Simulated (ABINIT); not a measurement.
# Converging GW for SnS2 (I-42d) in ABINIT, part 2 of 2

What does each rung of G0W0 on SnS2 (I-42d) cost, and what does it buy?

ABINIT 10.8.3; PBEsol and many-body steps on it, plane waves. Known limits of the many-body steps: not at the basis limit; no spin-orbit coupling; coarse k mesh.

So far. Step 3 (Screening, 2×2×2 mesh, 111 bands, screening to 50.3 eV): Local fields lower ε∞ by 21 %. On a Γ-centred mesh this coarse the value itself is usually too large, while a short band sum pulls it down. Step 4 (111 bands, 50.3 eV): The gap on the mesh goes from 1.85 eV to 3.07 eV, a correction of +1.22 eV.

## Step 6: 156 bands, 68.6 eV

This step: G0W0 on PBEsol, plane waves, norm-conserving pseudopotentials.

Contents of run.abi:

```
acell 3*1.0 Angstrom
rprim 
  -2.963248524800 2.963248524800 4.911119357700
  2.963248524800 -2.963248524800 4.911119357700
  2.963248524800 2.963248524800 -4.911119357700
ntypat 2
znucl 50 16
natom 6
typat 1 1 2 2 2 2
xred 
  0.750000000000 0.250000000000 0.500000000000
  0.000000000000 0.000000000000 0.000000000000
  0.875000000000 0.880262000000 0.505262000000
  0.119738000000 0.625000000000 0.994738000000
  0.375000000000 0.369738000000 0.494738000000
  0.630262000000 0.125000000000 0.005262000000
pp_dirpath "pseudos"
pseudos "Sn.upf, S.upf"
ecut 38
ngkpt 2 2 2
nshiftk 1
shiftk 0 0 0
kptopt 1
chksymbreak 0
istwfk *1
occopt 1
irdwfk 1
optdriver 4
nband 156
gwcalctyp 0
ecutsigx 38
symsigma 1
nkptgw 4
kptgw 
  0.0000000000 0.0000000000 0.0000000000
  0.5000000000 0.0000000000 0.0000000000
  0.5000000000 0.5000000000 0.0000000000
  0.5000000000 0.5000000000 0.5000000000
bdgw 
  32 36
  33 36
  33 36
  33 36
ecuteps 2.52
irdscr 1
ppmodel 1
indata_prefix "in"
outdata_prefix "out"
tmpdata_prefix "tmp"
```

Launch:

```bash
$ OMP_NUM_THREADS=1 mpirun -n 4 abinit run.abi > log
```

Numbers of over 12 decimals in the logs are rounded to 6 here.

Log:

```text
.Version 10.8.3 of ABINIT. v10.8.2 released Aug 2026.

 Symmetries : space group I-4 2 d (#122); Bravais tI (body-center tetrag.)
[... echo of the input left out ...]
== DATASET  1 ==================================================================
-   mpi_nproc: 4, omp_nthreads: 1 (-1 if OMP is not activated)

--- !DatasetInfo
iteration_state: {dtset: 1, }
dimensions: {natom: 6, nkpt: 4, mband: 156, nsppol: 1, nspinor: 1, nspden: 1, mpw: 13036, }
cutoff_energies: {ecut:  38.0, pawecutdg:  -1.0, }
electrons: {nelect:   6.80000000E+01, charge:   0.00000000E+00, occopt:   1.00000000E+00, tsmear:   1.00000000E-02, }

 SIGMA: Calculation of the GW corrections

 Based on a program developped by R.W. Godby, V. Olevano, G. Onida, and L. Reining.
 Incorporated in ABINIT by V. Olevano, G.-M. Rignanese, and M. Torrent.
.Using double precision arithmetic ; gwpc =  8

[... cell and pseudopotentials left out ...]
--------------------------------------------------------------------------------

 ==== K-mesh for the wavefunctions ====
 Number of points in the irreducible wedge :     4
[... list of points left out ...]
 Together with  8 symmetry operations and time-reversal symmetry
 yields     8 points in the full Brillouin Zone.

 ==== Q-mesh for screening function ====
 Number of points in the irreducible wedge :     4
[... list of points left out ...]
 Together with  8 symmetry operations and time-reversal symmetry
 yields     8 points in the full Brillouin Zone.

 vcoul_init : cutoff-mode = AUXILIARY_FUNCTION
 q-points for optical limit:   1
     1)      0.000010    0.000020    0.000030
 setmesh: FFT mesh size selected  =   120x  120x  120
          total number of points  =      1728000

 Number of electrons calculated from density =   68.0000; Expected =   68.0000
[...]
32   2.038 -13.021 -15.536   2.230   0.778  -0.285 -13.243  -0.223   1.815
       33   2.038 -13.021 -15.536   2.230   0.778  -0.285 -13.243  -0.223   1.815
       34   2.303 -13.182 -15.762   2.311   0.777  -0.287 -13.391  -0.209   2.093
[...]
--- !SelfEnergy_ee
iteration_state: {dtset: 1, }
kpoint     : [   0.500,    0.000,    0.000, ]
spin       : 1
KS_gap     :    3.007
QP_gap     :    4.541
Delta_QP_KS:    1.535
data: !SigmaeeData |
     Band     E0 <VxcDFT>   SigX SigC(E0)      Z dSigC/dE  Sig(E)    E-E0       E
[...]
--- !SelfEnergy_ee
iteration_state: {dtset: 1, }
kpoint     : [   0.500,    0.500,    0.000, ]
spin       : 1
KS_gap     :    2.652
QP_gap     :    4.099
Delta_QP_KS:    1.447
data: !SigmaeeData |
     Band     E0 <VxcDFT>   SigX SigC(E0)      Z dSigC/dE  Sig(E)    E-E0       E
[...]
--- !SelfEnergy_ee
iteration_state: {dtset: 1, }
kpoint     : [   0.500,    0.500,    0.500, ]
spin       : 1
KS_gap     :    2.987
QP_gap     :    4.546
Delta_QP_KS:    1.559
data: !SigmaeeData |
     Band     E0 <VxcDFT>   SigX SigC(E0)      Z dSigC/dE  Sig(E)    E-E0       E
[...]
35   4.926 -12.828  -8.468  -2.832   0.803  -0.245 -11.601   1.227   6.152
       36   4.926 -12.828  -8.468  -2.832   0.803  -0.245 -11.601   1.227   6.152

 New Fermi energy :        1.330829E-01 Ha ,    3.621371E+00 eV

 === QP Band Gaps ===
  >>>> For spin  1
   Minimum direct gap =   3.0563 [eV], located at k-point      :   0.0000  0.0000  0.0000
   Fundamental gap    =   3.0563 [eV], Top of valence bands at :   0.0000  0.0000  0.0000
                                       Bottom of conduction at :   0.0000  0.0000  0.0000

== END DATASET(S) ==============================================================
================================================================================

 -outvars: echo values of variables after computation  --------
           etotal      0.0000000000E+00
            nband         156
             nkpt           4
          spgroup         122
 [... the other variables as echoed above ...]

 Calculation completed.
```

It took 77 s on 4 MPI ranks of Arm Neoverse V1, shared host; peak memory 6.9 GiB; 5.1 min of CPU time.

Numbers from this step:

- G0W0 gap on the mesh: 3.057 eV
- starting gap on the mesh: 1.853 eV
- k of the valence top: 0, 0, 0
- k of the conduction bottom: 0, 0, 0
- Z at the valence top: 0.777
- Z at the conduction bottom: 0.802
- least direct G0W0 gap on the computed points: 3.057 eV

Against G0W0 in ABINIT (2×2×2 mesh, 111 bands, screening to 50.3 eV, Godby-Needs plasmon pole), the gap moves by −0.011 eV.

## Step 7: Screening, 2×2×2 mesh, 220 bands, screening to 90.6 eV

This step: RPA screening on PBEsol, plane waves, norm-conserving pseudopotentials.

run.abi: that of step 6 with these lines changed.

```diff
@@ -27,21 +27,8 @@
 irdwfk 1
-optdriver 4
-nband 156
-gwcalctyp 0
-ecutsigx 38
-symsigma 1
-nkptgw 4
-kptgw 
-  0.0000000000 0.0000000000 0.0000000000
-  0.5000000000 0.0000000000 0.0000000000
-  0.5000000000 0.5000000000 0.0000000000
-  0.5000000000 0.5000000000 0.5000000000
-bdgw 
-  32 36
-  33 36
-  33 36
-  33 36
-ecuteps 2.52
-irdscr 1
-ppmodel 1
+optdriver 3
+nband 220
+ecuteps 3.33
+inclvkb 2
+awtr 1
+symchi 1
 indata_prefix "in"
```

Log:

```text
.Version 10.8.3 of ABINIT. v10.8.2 released Aug 2026.

 Symmetries : space group I-4 2 d (#122); Bravais tI (body-center tetrag.)
[... echo of the input left out ...]
== DATASET  1 ==================================================================
-   mpi_nproc: 4, omp_nthreads: 1 (-1 if OMP is not activated)

--- !DatasetInfo
iteration_state: {dtset: 1, }
dimensions: {natom: 6, nkpt: 4, mband: 220, nsppol: 1, nspinor: 1, nspden: 1, mpw: 13036, }
cutoff_energies: {ecut:  38.0, pawecutdg:  -1.0, }
[...]
--------------------------------------------------------------------------------
[... chi0 elements left out ...]
 For q-point:  0.000010 0.000020 0.000030
  dielectric constant =   6.0464
  dielectric constant without local fields =   7.8000

  Average fulfillment of the sum rule on Im[epsilon] for q-point    1 :     57.60  [%]
[... wings left out ...]
  q-point number  2        q = ( 0.500000, 0.000000, 0.000000) [r.l.u.]
--------------------------------------------------------------------------------
[... chi0 elements left out ...]
  Average fulfillment of the sum rule on Im[epsilon] for q-point    2 :     61.52  [%]

 [... 2 further q-points ...]
```

Run time: 4.7 min. Hardware: 4 MPI ranks; peak memory 8.3 GiB; 19 min of CPU time.

This step gave:

```yaml
eps_infinity_with_local_fields_on_this_mesh_along_the_program_s_q_direction: 6.046
the_same_without_local_fields: 7.8
plasma_frequency: 23.31 eV
plane_waves_in_the_screening_matrix: 331
```

## Step 8: 220 bands, 90.6 eV

This step: G0W0 on PBEsol, plane waves, norm-conserving pseudopotentials.

run.abi: that of step 7 with these lines changed.

```diff
@@ -27,8 +27,21 @@
 irdwfk 1
-optdriver 3
+optdriver 4
 nband 220
+gwcalctyp 0
+ecutsigx 38
+symsigma 1
+nkptgw 4
+kptgw 
+  0.0000000000 0.0000000000 0.0000000000
+  0.5000000000 0.0000000000 0.0000000000
+  0.5000000000 0.5000000000 0.0000000000
+  0.5000000000 0.5000000000 0.5000000000
+bdgw 
+  32 36
+  33 36
+  33 36
+  33 36
 ecuteps 3.33
-inclvkb 2
-awtr 1
-symchi 1
+irdscr 1
+ppmodel 1
 indata_prefix "in"
```

Log:

```text
.Version 10.8.3 of ABINIT. v10.8.2 released Aug 2026.

 Symmetries : space group I-4 2 d (#122); Bravais tI (body-center tetrag.)
[... echo of the input left out ...]
== DATASET  1 ==================================================================
-   mpi_nproc: 4, omp_nthreads: 1 (-1 if OMP is not activated)

--- !DatasetInfo
iteration_state: {dtset: 1, }
dimensions: {natom: 6, nkpt: 4, mband: 220, nsppol: 1, nspinor: 1, nspden: 1, mpw: 13036, }
cutoff_energies: {ecut:  38.0, pawecutdg:  -1.0, }
[...]
Minimum direct gap =   3.0754 [eV], located at k-point      :   0.0000  0.0000  0.0000
   Fundamental gap    =   3.0754 [eV], Top of valence bands at :   0.0000  0.0000  0.0000
                                       Bottom of conduction at :   0.0000  0.0000  0.0000

== END DATASET(S) ==============================================================
================================================================================

 -outvars: echo values of variables after computation  --------
           etotal      0.0000000000E+00
            nband         220
             nkpt           4
          spgroup         122
 [... the other variables as echoed above ...]

 Calculation completed.
```

The job ended after 89 s (4 MPI ranks; peak memory 7 GiB; 5.9 min of CPU time).

Numbers from this step:

* G0W0 gap on the mesh: 3.076 eV
* starting gap on the mesh: 1.853 eV
* k of the valence top: 0, 0, 0
* k of the conduction bottom: 0, 0, 0
* least direct G0W0 gap on the computed points: 3.076 eV

Against G0W0 in ABINIT (2×2×2 mesh, 156 bands, screening to 68.6 eV, Godby-Needs plasmon pole), the gap moves by +0.019 eV.

## Step 9: Screening, 2×2×2 mesh, 320 bands, screening to 120.8 eV

This step: RPA screening on PBEsol, plane waves, norm-conserving pseudopotentials.

run.abi: that of step 8 with these lines changed.

```diff
@@ -27,21 +27,8 @@
 irdwfk 1
-optdriver 4
-nband 220
-gwcalctyp 0
-ecutsigx 38
-symsigma 1
-nkptgw 4
-kptgw 
-  0.0000000000 0.0000000000 0.0000000000
-  0.5000000000 0.0000000000 0.0000000000
-  0.5000000000 0.5000000000 0.0000000000
-  0.5000000000 0.5000000000 0.5000000000
-bdgw 
-  32 36
-  33 36
-  33 36
-  33 36
-ecuteps 3.33
-irdscr 1
-ppmodel 1
+optdriver 3
+nband 320
+ecuteps 4.44
+inclvkb 2
+awtr 1
+symchi 1
 indata_prefix "in"
```

Log:

```text
.Version 10.8.3 of ABINIT. v10.8.2 released Aug 2026.

 Symmetries : space group I-4 2 d (#122); Bravais tI (body-center tetrag.)
[... echo of the input left out ...]
== DATASET  1 ==================================================================
-   mpi_nproc: 4, omp_nthreads: 1 (-1 if OMP is not activated)

--- !DatasetInfo
iteration_state: {dtset: 1, }
dimensions: {natom: 6, nkpt: 4, mband: 320, nsppol: 1, nspinor: 1, nspden: 1, mpw: 13036, }
cutoff_energies: {ecut:  38.0, pawecutdg:  -1.0, }
[...]
--------------------------------------------------------------------------------
[... chi0 elements left out ...]
 For q-point:  0.000010 0.000020 0.000030
  dielectric constant =   6.0361
  dielectric constant without local fields =   7.8067

  Average fulfillment of the sum rule on Im[epsilon] for q-point    1 :     67.81  [%]
[... wings left out ...]
  q-point number  2        q = ( 0.500000, 0.000000, 0.000000) [r.l.u.]
--------------------------------------------------------------------------------
[... chi0 elements left out ...]
  Average fulfillment of the sum rule on Im[epsilon] for q-point    2 :     71.25  [%]

 [... 2 further q-points ...]
```

Elapsed: 8 min, on 4 MPI ranks; peak memory 11 GiB; 32 min of CPU time.

This step gave:

- ε∞ with local fields, on this mesh, along the program's q direction: 6.036
- the same without local fields: 7.807
- plasma frequency: 23.31 eV
- plane waves in the screening matrix: 517

## Step 10: 320 bands, 120.8 eV

This step: G0W0 on PBEsol, plane waves, norm-conserving pseudopotentials.

run.abi: that of step 9 with these lines changed.

```diff
@@ -27,8 +27,21 @@
 irdwfk 1
-optdriver 3
+optdriver 4
 nband 320
+gwcalctyp 0
+ecutsigx 38
+symsigma 1
+nkptgw 4
+kptgw 
+  0.0000000000 0.0000000000 0.0000000000
+  0.5000000000 0.0000000000 0.0000000000
+  0.5000000000 0.5000000000 0.0000000000
+  0.5000000000 0.5000000000 0.5000000000
+bdgw 
+  32 36
+  33 36
+  33 36
+  33 36
 ecuteps 4.44
-inclvkb 2
-awtr 1
-symchi 1
+irdscr 1
+ppmodel 1
 indata_prefix "in"
```

Log:

```text
.Version 10.8.3 of ABINIT. v10.8.2 released Aug 2026.

 Symmetries : space group I-4 2 d (#122); Bravais tI (body-center tetrag.)
[... echo of the input left out ...]
== DATASET  1 ==================================================================
-   mpi_nproc: 4, omp_nthreads: 1 (-1 if OMP is not activated)

--- !DatasetInfo
iteration_state: {dtset: 1, }
dimensions: {natom: 6, nkpt: 4, mband: 320, nsppol: 1, nspinor: 1, nspden: 1, mpw: 13036, }
cutoff_energies: {ecut:  38.0, pawecutdg:  -1.0, }
[...]
Minimum direct gap =   3.0842 [eV], located at k-point      :   0.0000  0.0000  0.0000
   Fundamental gap    =   3.0842 [eV], Top of valence bands at :   0.0000  0.0000  0.0000
                                       Bottom of conduction at :   0.0000  0.0000  0.0000

== END DATASET(S) ==============================================================
================================================================================

 -outvars: echo values of variables after computation  --------
           etotal      0.0000000000E+00
            nband         320
             nkpt           4
          spgroup         122
 [... the other variables as echoed above ...]

 Calculation completed.
```

It took 2.6 min on 4 MPI ranks; peak memory 8.7 GiB; 10 min of CPU time.

Numbers from this step:

| Item | Value |
| --- | --- |
| G0W0 gap on the mesh | 3.084 eV |
| starting gap on the mesh | 1.853 eV |
| k of the valence top | 0, 0, 0 |
| k of the conduction bottom | 0, 0, 0 |
| least direct G0W0 gap on the computed points | 3.084 eV |

Against G0W0 in ABINIT (2×2×2 mesh, 220 bands, screening to 90.6 eV, Godby-Needs plasmon pole), the gap moves by +0.008 eV.

## Step 11: Screening, 2×2×2 mesh, 459 bands, screening to 157 eV

This step: RPA screening on PBEsol, plane waves, norm-conserving pseudopotentials.

run.abi: that of step 10 with these lines changed.

```diff
@@ -27,21 +27,8 @@
 irdwfk 1
-optdriver 4
-nband 320
-gwcalctyp 0
-ecutsigx 38
-symsigma 1
-nkptgw 4
-kptgw 
-  0.0000000000 0.0000000000 0.0000000000
-  0.5000000000 0.0000000000 0.0000000000
-  0.5000000000 0.5000000000 0.0000000000
-  0.5000000000 0.5000000000 0.5000000000
-bdgw 
-  32 36
-  33 36
-  33 36
-  33 36
-ecuteps 4.44
-irdscr 1
-ppmodel 1
+optdriver 3
+nband 459
+ecuteps 5.77
+inclvkb 2
+awtr 1
+symchi 1
 indata_prefix "in"
```

Log:

```text
.Version 10.8.3 of ABINIT. v10.8.2 released Aug 2026.

 Symmetries : space group I-4 2 d (#122); Bravais tI (body-center tetrag.)
[... echo of the input left out ...]
== DATASET  1 ==================================================================
-   mpi_nproc: 4, omp_nthreads: 1 (-1 if OMP is not activated)

--- !DatasetInfo
iteration_state: {dtset: 1, }
dimensions: {natom: 6, nkpt: 4, mband: 459, nsppol: 1, nspinor: 1, nspden: 1, mpw: 13036, }
cutoff_energies: {ecut:  38.0, pawecutdg:  -1.0, }
[...]
--------------------------------------------------------------------------------
[... chi0 elements left out ...]
 For q-point:  0.000010 0.000020 0.000030
  dielectric constant =   6.0329
  dielectric constant without local fields =   7.8098

  Average fulfillment of the sum rule on Im[epsilon] for q-point    1 :     76.35  [%]
[... wings left out ...]
  q-point number  2        q = ( 0.500000, 0.000000, 0.000000) [r.l.u.]
--------------------------------------------------------------------------------
[... chi0 elements left out ...]
  Average fulfillment of the sum rule on Im[epsilon] for q-point    2 :     79.20  [%]

 [... 2 further q-points ...]
```

Elapsed: 13 min, on 4 MPI ranks; peak memory 14 GiB.

This step gave:

| Item | Value |
| --- | --- |
| ε∞ with local fields, on this mesh, along the program's q direction | 6.033 |
| the same without local fields | 7.810 |
| plasma frequency | 23.31 eV |
| plane waves in the screening matrix | 767 |

## Step 12: 459 bands, 157 eV

This step: G0W0 on PBEsol, plane waves, norm-conserving pseudopotentials.

run.abi: that of step 11 with these lines changed.

```diff
@@ -27,8 +27,21 @@
 irdwfk 1
-optdriver 3
+optdriver 4
 nband 459
+gwcalctyp 0
+ecutsigx 38
+symsigma 1
+nkptgw 4
+kptgw 
+  0.0000000000 0.0000000000 0.0000000000
+  0.5000000000 0.0000000000 0.0000000000
+  0.5000000000 0.5000000000 0.0000000000
+  0.5000000000 0.5000000000 0.5000000000
+bdgw 
+  32 36
+  33 36
+  33 36
+  33 36
 ecuteps 5.77
-inclvkb 2
-awtr 1
-symchi 1
+irdscr 1
+ppmodel 1
 indata_prefix "in"
```

Log:

```text
.Version 10.8.3 of ABINIT. v10.8.2 released Aug 2026.

 Symmetries : space group I-4 2 d (#122); Bravais tI (body-center tetrag.)
[... echo of the input left out ...]
== DATASET  1 ==================================================================
-   mpi_nproc: 4, omp_nthreads: 1 (-1 if OMP is not activated)

--- !DatasetInfo
iteration_state: {dtset: 1, }
dimensions: {natom: 6, nkpt: 4, mband: 459, nsppol: 1, nspinor: 1, nspden: 1, mpw: 13036, }
cutoff_energies: {ecut:  38.0, pawecutdg:  -1.0, }
[...]
Minimum direct gap =   3.0935 [eV], located at k-point      :   0.0000  0.0000  0.0000
   Fundamental gap    =   3.0935 [eV], Top of valence bands at :   0.0000  0.0000  0.0000
                                       Bottom of conduction at :   0.0000  0.0000  0.0000

== END DATASET(S) ==============================================================
================================================================================

 -outvars: echo values of variables after computation  --------
           etotal      0.0000000000E+00
            nband         459
             nkpt           4
          spgroup         122
 [... the other variables as echoed above ...]

 Calculation completed.
```

The job ended after 5.7 min (4 MPI ranks; peak memory 12 GiB).

Numbers from this step:

- G0W0 gap on the mesh: 3.094 eV
- starting gap on the mesh: 1.853 eV
- k of the valence top: 0, 0, 0
- k of the conduction bottom: 0, 0, 0
- least direct G0W0 gap on the computed points: 3.094 eV

Against G0W0 in ABINIT (2×2×2 mesh, 320 bands, screening to 120.8 eV, Godby-Needs plasmon pole), the gap moves by +0.010 eV.

## Step 13: Side by side

Times are wall times on 4 MPI ranks of Arm Neoverse V1, shared host, good to a factor of about two. A run's time includes the screening step that it read.

```
                run   mesh  bands  screening cutoff (eV)  DFT gap (eV)  gap on the mesh (eV)  direct (eV)  ε∞ used     time
 111 bands, 50.3 eV  2×2×2    111                   50.3         1.853                 3.068        3.068     6.11  3.3 min
 156 bands, 68.6 eV  2×2×2    156                   68.6         1.853                 3.057        3.057     6.07  4.3 min
 220 bands, 90.6 eV  2×2×2    220                   90.6         1.853                 3.076        3.076     6.05  6.2 min
320 bands, 120.8 eV  2×2×2    320                  120.8         1.853                 3.084        3.084     6.04   11 min
  459 bands, 157 eV  2×2×2    459                    157         1.853                 3.094        3.094     6.03   19 min
```

## Step 14: Outcome

| Property | Result |
| --- | --- |
| 111 bands, 50.3 eV | 3.068 eV |
| 156 bands, 68.6 eV | 3.057 eV |
| 220 bands, 90.6 eV | 3.076 eV |
| 320 bands, 120.8 eV | 3.084 eV |
| 459 bands, 157 eV | 3.094 eV |
| known limits | not at the basis limit; no spin-orbit coupling; coarse k mesh |

**Reading.** From the first rung to the last the gap moves by +0.03 eV for 5.7 times the time. The 2×2×2 mesh is coarse for this cell, which bears on the long-range parts of exchange and screening. The many-body steps are scalar-relativistic: spin-orbit coupling is not in them.

[Paths, hosts, dates, memory and timing lines, banners, echoed tables and standing remarks are left out of the program output.]

[Logs are printed without paths, hosts, clocks, repeated set-up lines and the standing remarks that a program may print on its own settings, such as how far it seeks lower states.]

[Runs of the session that timed out or met a known fault of the program may be left out.]

[Hosts, paths, dates, database ids (printed as entryN), source tags and the programs' standing remarks are cut or masked in the printed files.]

[G0W0 gaps are taken among the corrected bands and points alone; a level outside them can change the order at an edge.]

[Where the unnamed code stands beside ABINIT at settings called matched, ABINIT's density can come from a denser mesh and the files from another edition; pairs whose starting gaps differed by over 0.03 eV were left out, so agreement reads better than it is.]
